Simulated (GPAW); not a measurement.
## Angle-resolved view of the (001) face of hcp Be (8-atom slab)

How far below the vacuum do the levels of the (001) face of hcp Be (8-atom slab) lie, and where along the normal do they sit?

Main program and level: GPAW 26.7.0; DFT, PBEsol, PAW datasets of GPAW, plane waves, scalar-relativistic.

### Step 1. The starting structure

It takes space group P6_3/mmc (No. 194, hexagonal). Conventional cell: a = 2.285 Å, b = 2.285 Å, c = 3.584 Å, α = 90.00°, β = 90.00°, γ = 120.00°. Nearest to Be lie 12 Be at 2.23 to 2.29 Å.

As a file:

```
Be
1.0
     2.28530    0.00000    0.00000
    -1.14265    1.97913    0.00000
     0.00000    0.00000    3.58420
Be
2
Direct
  0.66667 0.33333 0.75000
  0.33333 0.66667 0.25000
```

### Step 2. The crystal that the slab is cut from

The crystal itself, as given and without relaxation, is the reference for what the surface changes.

Input file run.py:

```python
import json
import numpy as np
from ase import Atoms
from ase.parallel import paropen
from gpaw import GPAW, PW, FermiDirac, Mixer, MixerDif, setup_paths

setup_paths.insert(0, '.')
atoms = Atoms(['Be', 'Be'],
              cell=[[2.2853, 0.0, 0.0], [-1.14265, 1.979128, 0.0], [0.0, 0.0, 3.5842]],
              scaled_positions=[[0.666667, 0.333333, 0.75], [0.333333, 0.666667, 0.25]],
              pbc=(True, True, True))
params = dict(mode=PW(420),
              xc='PBEsol',
              kpts={'size': (12, 12, 6), 'gamma': True},
              occupations=FermiDirac(0.05),
              nbands=-4,
              maxiter=200,
              txt='gs.txt')
atoms.calc = calc = GPAW(**params)
atoms.get_potential_energy()
ef = calc.get_fermi_level()
nk, ns = len(calc.get_ibz_k_points()), calc.get_number_of_spins()
out = dict(free=atoms.get_potential_energy(force_consistent=True), ef=ef, nel=calc.get_number_of_electrons(), cell=atoms.cell[:], frac=atoms.get_scaled_positions(wrap=False),
           eig=[[calc.get_eigenvalues(k, s) for k in range(nk)] for s in range(ns)], forces=atoms.get_forces(apply_constraint=False))
with paropen('out.json', 'w') as f:
    json.dump(out, f, default=lambda a: a.tolist())
```

Run with:

```bash
$ gpaw-setup -f PBEsol Be > setup.log
$ OMP_NUM_THREADS=1 mpirun -n 4 gpaw python run.py > run.log
```

Numbers of over 12 decimals in the logs are rounded to 6 here.

The log of the run:

```text
__  _  _
 | _ |_)|_||  |
 |__||  | ||/\| - 26.7.0

units:  Angstrom and eV
cores:  4
OpenMP: True

Versions:

Paths:

Git-hashes:

OMP_NUM_THREADS: 1

Environment variables:
  GPAW_CPUPY:          False
  GPAW_DEBUG:          False
  GPAW_MPI_BACKEND:    cgpaw
  GPAW_MPI_OPTIONS:    None
  GPAW_NO_C_EXTENSION: False
  GPAW_NO_GPU_MPI:     False
  GPAW_TRACE:          False
  GPAW_USE_GPUS:       False

Input parameters:
  mode=PW(ecut=420.0),
  kpts=MonkhorstPack(size=(12, 12, 6), gamma=True),
  maxiter=200,
  nbands=-4,
  occupations=Occupations(name='fermi-dirac', width=0.05, fixmagmom=False),
  xc=XC(name='PBEsol')

Diagonalizing LCAO Hamiltonian
Converting LCAO to pw mode

          Be

        Be

Atoms  # Å, Bohr magnetons
|   | symbol |         x |        y |        z |    initial magnetic moments |
|---|--------|-----------|----------|----------|-----------------------------|
| 0 |     Be |  1.142651 | 0.659709 | 2.688150 | ( 0.0000,  0.0000,  0.0000) |
| 1 |     Be | -0.000001 | 1.319419 | 0.896050 | ( 0.0000,  0.0000,  0.0000) |

Unit cell  # Å
| periodic |         x |        y |        z |  lengths |     angles |
|----------|-----------|----------|----------|----------|------------|
|      yes |  2.285300 | 0.000000 | 0.000000 | 2.285300 |  90.000000 |
|      yes | -1.142650 | 1.979128 | 0.000000 | 2.285300 |  90.000000 |
|      yes |  0.000000 | 0.000000 | 3.584200 | 3.584200 | 119.999998 |

Number of symmetries: 2
Symmetry operations  # r_c * U_cc + t_c -> r_c
|   | kind |            matrix            |
|---|------|------------------------------|
| 0 |  E   |  1, 0, 0,  0, 1, 0,  0, 0, 1 |
| 1 |  i   | -1, 0, 0,  0,-1, 0,  0, 0,-1 |

BZ-sampling:
  Number of BZ points: 864
  Number of IBZ points: 436

  Monkhorst-Pack size: [12, 12, 6]
  Monkhorst-Pack shift: [0.041667, 0.041667, 0.083333]

K-points  # in reciprocal-cell coordinates
|     |                                coordinates |     weight |
|-----|--------------------------------------------|------------|
|   0 | ( -0.00000000,  -0.00000000,   0.00000000) | 0.00115741 |
|   1 | ( -0.00000000,  -0.00000000,   0.16666667) | 0.00231481 |
|   2 | ( -0.00000000,  -0.00000000,   0.33333333) | 0.00231481 |
|   3 | ( -0.00000000,  -0.00000000,   0.50000000) | 0.00115741 |
|   4 | ( -0.00000000,   0.08333333,  -0.33333333) | 0.00231481 |
|   5 | ( -0.00000000,   0.08333333,  -0.16666667) | 0.00231481 |
|   6 | ( -0.00000000,   0.08333333,   0.00000000) | 0.00231481 |
|   7 | ( -0.00000000,   0.08333333,   0.16666667) | 0.00231481 |
|   8 | ( -0.00000000,   0.08333333,   0.33333333) | 0.00231481 |
|   9 | ( -0.00000000,   0.08333333,   0.50000000) | 0.00231481 |
| ... |                                            |            |
| 435 | (  0.50000000,   0.50000000,   0.50000000) | 0.00115741 |

Plane wave coefficients: 336
Cutoff: 420.0 eV

Spin-components: 1 (collinear spins)
Bands:           6
Projectors:      10
Spin-degeneracy: 2
Datatype:        complex128

  Storage: CPU
  Wave functions: 13_017_216 bytes (3_254_304 per core)
  Projectors: 34_712_576 bytes (8_678_144 per core)

Parallelization:
  kpt:    4
  domain: 1
  band:   1

Density:
  Valence electrons: 4.0
  Components: 1
  Grid points: [12 12 18]
  Charge: 0.0  # |e|

Potential:
  Grid points: [12 12 18]

species:
  Be:
    name:    Beryllium
    Z:       4.0
    valence: 2
    core:    2
    charge:  0.0  # [|e|]
    compensation charges:
      type: gauss
      rc: 0.25  # [Å]
      lmax: 2
    cutoffs:
      filter: 1.42  # [Å]
      core: 1.77  # [Å]
    projectors
    | kind |    occ | energy [eV] | rcut [Å] |
    |------|--------|-------------|----------|
    |   2s |  2.000 |      -5.543 |    0.794 |
    |   2p |  0.000 |      -1.968 |    0.794 |
    |    s |        |      21.668 |    0.794 |
    |    p |        |      25.243 |    0.794 |
    |    d |        |       0.000 |    0.794 |

    Using partial waves for Be as LCAO basis

Reference energy: -791.053073  # eV

eigensolver:
  PPCG
  Converge bands: occupied
  niter=2

density mixing:
  MSR1-Mixer
  Pratt-step length: 0.05
  Maximum mixing coefficient: 0.75
  Old densities: 10
  SVD Regularization: 0.005
  Good broyden scale: 1.0
  Trust region scale: 1.0
  Backstep threshold: 4.0
  History deletion threshold: 6.0
  Fourier metric: weight=20.0, sigma=0.015

occupation numbers:
  Fermi-Dirac:
    width: 0.0500  # eV

poisson solver:
  ecut: 3360.0  # eV

xc functional:
  name: PBEsol with 2 nearest neighbor stencil

Initialization done in: 1.826 s

convergence criteria:
- Maximum [total energy] change in last 3 cyles: 0.0005 eV / valence electron
- Maximum integral of absolute [dens]ity change: 0.0001 electrons / valence electron
- Maximum integral of absolute [eigenst]ate change: 4e-08 eV^2 / valence electron
maximum number of iterations: 200

SCF iterations
|iter     |     time |      energy | eigst |  dens |
|---------|----------|-------------|-------|-------|
|iter:   1|       0s |   -7.912825 | +0.10 |       |
|iter:   2|       0s |   -7.916454 | -3.22 | -1.33 |
|iter:   3|       0s |   -7.947015 | -3.39 | -1.36 |
|iter:   4|       1s |   -7.950214 | -4.26 | -1.87 |
|iter:   5|       1s |   -7.950219 | -6.86 | -2.90 |
|iter:   6|       2s |   -7.950220c| -7.75c| -3.35 |
|iter:   7|       2s |   -7.950220c| -8.94c| -4.65c|

Converged in 7 steps
SCF loop duration: 3.135 s (0.448 s/step)
Energy contributions relative to reference atoms: (reference = -791.053073)

Energy contributions:
  Kinetic:           5.730893
  Coulomb:          -2.512401
  Zero:              0.000841
  External:          0.000000
  Xc:              -11.168830
  Entropy:          -0.001446
  Spinorbit:         0.000000
  ----------------------------
  Free energy:      -7.950943
  Extrapolated:     -7.950220

dipole moment: (0.000003, 0.000005, 0.000009)  # |e|*Ang

Fermi level: 7.657
Eigenvalues  # (at kpt = [-0.000, -0.000, 0.000])
| band index |      eig [eV] | occ [0-2] |
|------------|---------------|-----------|
|          0 |        -3.966 |     2.000 |
|          1 |         2.907 |     2.000 |
|          2 |         8.345 |     0.000 |
|          3 |        22.854 |     0.000 |
|          4 |        22.854 |     0.000 |
|          5 |        25.673 |     0.000 |

No gap
No difference between direct/indirect transitions

Forces  # eV/Ang
|        x |        y |        z |
|----------|----------|----------|
| -0.00001 |  0.00000 | -0.00000 |  # Be   0
|  0.00001 | -0.00000 |  0.00000 |  # Be   1

Force computation time: 0.053  # s
```

The job ended after 6.7 s (4 MPI ranks of Intel Xeon Platinum 8488C (Sapphire Rapids), shared host).

Numbers from this step:

```
free energy  : -7.951 eV
Fermi energy : 7.657 eV
```

(Continued in part 2 of 3.)

[Logs are printed without paths, hosts, clocks, repeated set-up lines and the standing remarks that a program may print on its own settings, such as how far it seeks lower states.]

[Hosts, paths, dates, database ids (printed as entryN), source tags and the programs' standing remarks are cut or masked in the printed files.]

[Maps of the electrostatic potential energy from the unnamed code leave out the sawtooth potential of an applied field or a dipole correction, so their vacuum need not be flat; work functions include it.]
